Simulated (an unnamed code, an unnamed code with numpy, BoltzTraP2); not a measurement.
# Calculated records

```
! title: What limits the mobility in BAs
! method: DFT PBE, scalar-relativistic, plane waves, PAW
! program: the unnamed code and the unnamed code with numpy post-processing
! settings of one run: cutoff 420 eV, 10×10×10 k-mesh, fixed occupations
! cost: 3 runs, 13 s in all on 2 threads of AMD EPYC 9R45, shared host (the runs of this entry)
! notes: Two models stand side by side: the polaron model dresses the carrier and counts polar modes alone, while the relaxation-time model keeps the bare mass and adds acoustic and impurity scattering, so their mobilities need not agree. Hellwarth’s formula also reads low where kT is well under the phonon energy, by about 3kT/2ħω. These are closed-form models on parabolic, isotropic bands, good for trends. They leave out intervalley, optical deformation and piezoelectric scattering, so where polar coupling is weak the mobilities can be several times too high, for holes up to ten times. Semilocal functionals usually give gaps that are too small, and light masses that are too light along with them. [rest of the remark cut]
! electron polaron: α = 0.00631, binding 0.534 meV, Hellwarth mobility (polar modes) 35500 cm²/Vs at 300 K
! hole polaron: α = 0.00657, binding 0.556 meV, Hellwarth mobility (polar modes) 35600 cm²/Vs at 300 K
! electron mobility, model, 300 K, 1e17 cm⁻³: 1800 cm²/Vs
! hole mobility, model, 300 K, 1e17 cm⁻³: 2130 cm²/Vs
! electron hydrogenic level: 40.6 meV, effective-mass donor or acceptor, conductivity mass and static constant
! electron bohr radius: 17.8 Å
! hole hydrogenic level: 38.9 meV, effective-mass donor or acceptor, conductivity mass and static constant
! hole bohr radius: 18.6 Å
! Fröhlich estimate of the gap shift: -1.1 meV, zero-point, weak-coupling estimate
! Wannier exciton binding: 20.2, 19.9 meV, with eps_inf and with eps_static
CELL_PARAMETERS angstrom
0.00000 2.40464 2.40464
2.40464 0.00000 2.40464
2.40464 2.40464 0.00000
ATOMIC_POSITIONS crystal
B 0.00000 0.00000 0.00000
As 0.75000 0.75000 0.75000
```

[Launcher and loader lines and one remark on files are left out of these logs.]

[Logs are printed without paths, hosts, clocks, repeated set-up lines and the standing remarks that a program may print on its own settings, such as how far it seeks lower states.]

[Hosts, paths, dates, database ids (printed as entryN), source tags and the programs' standing remarks are cut or masked in the printed files.]
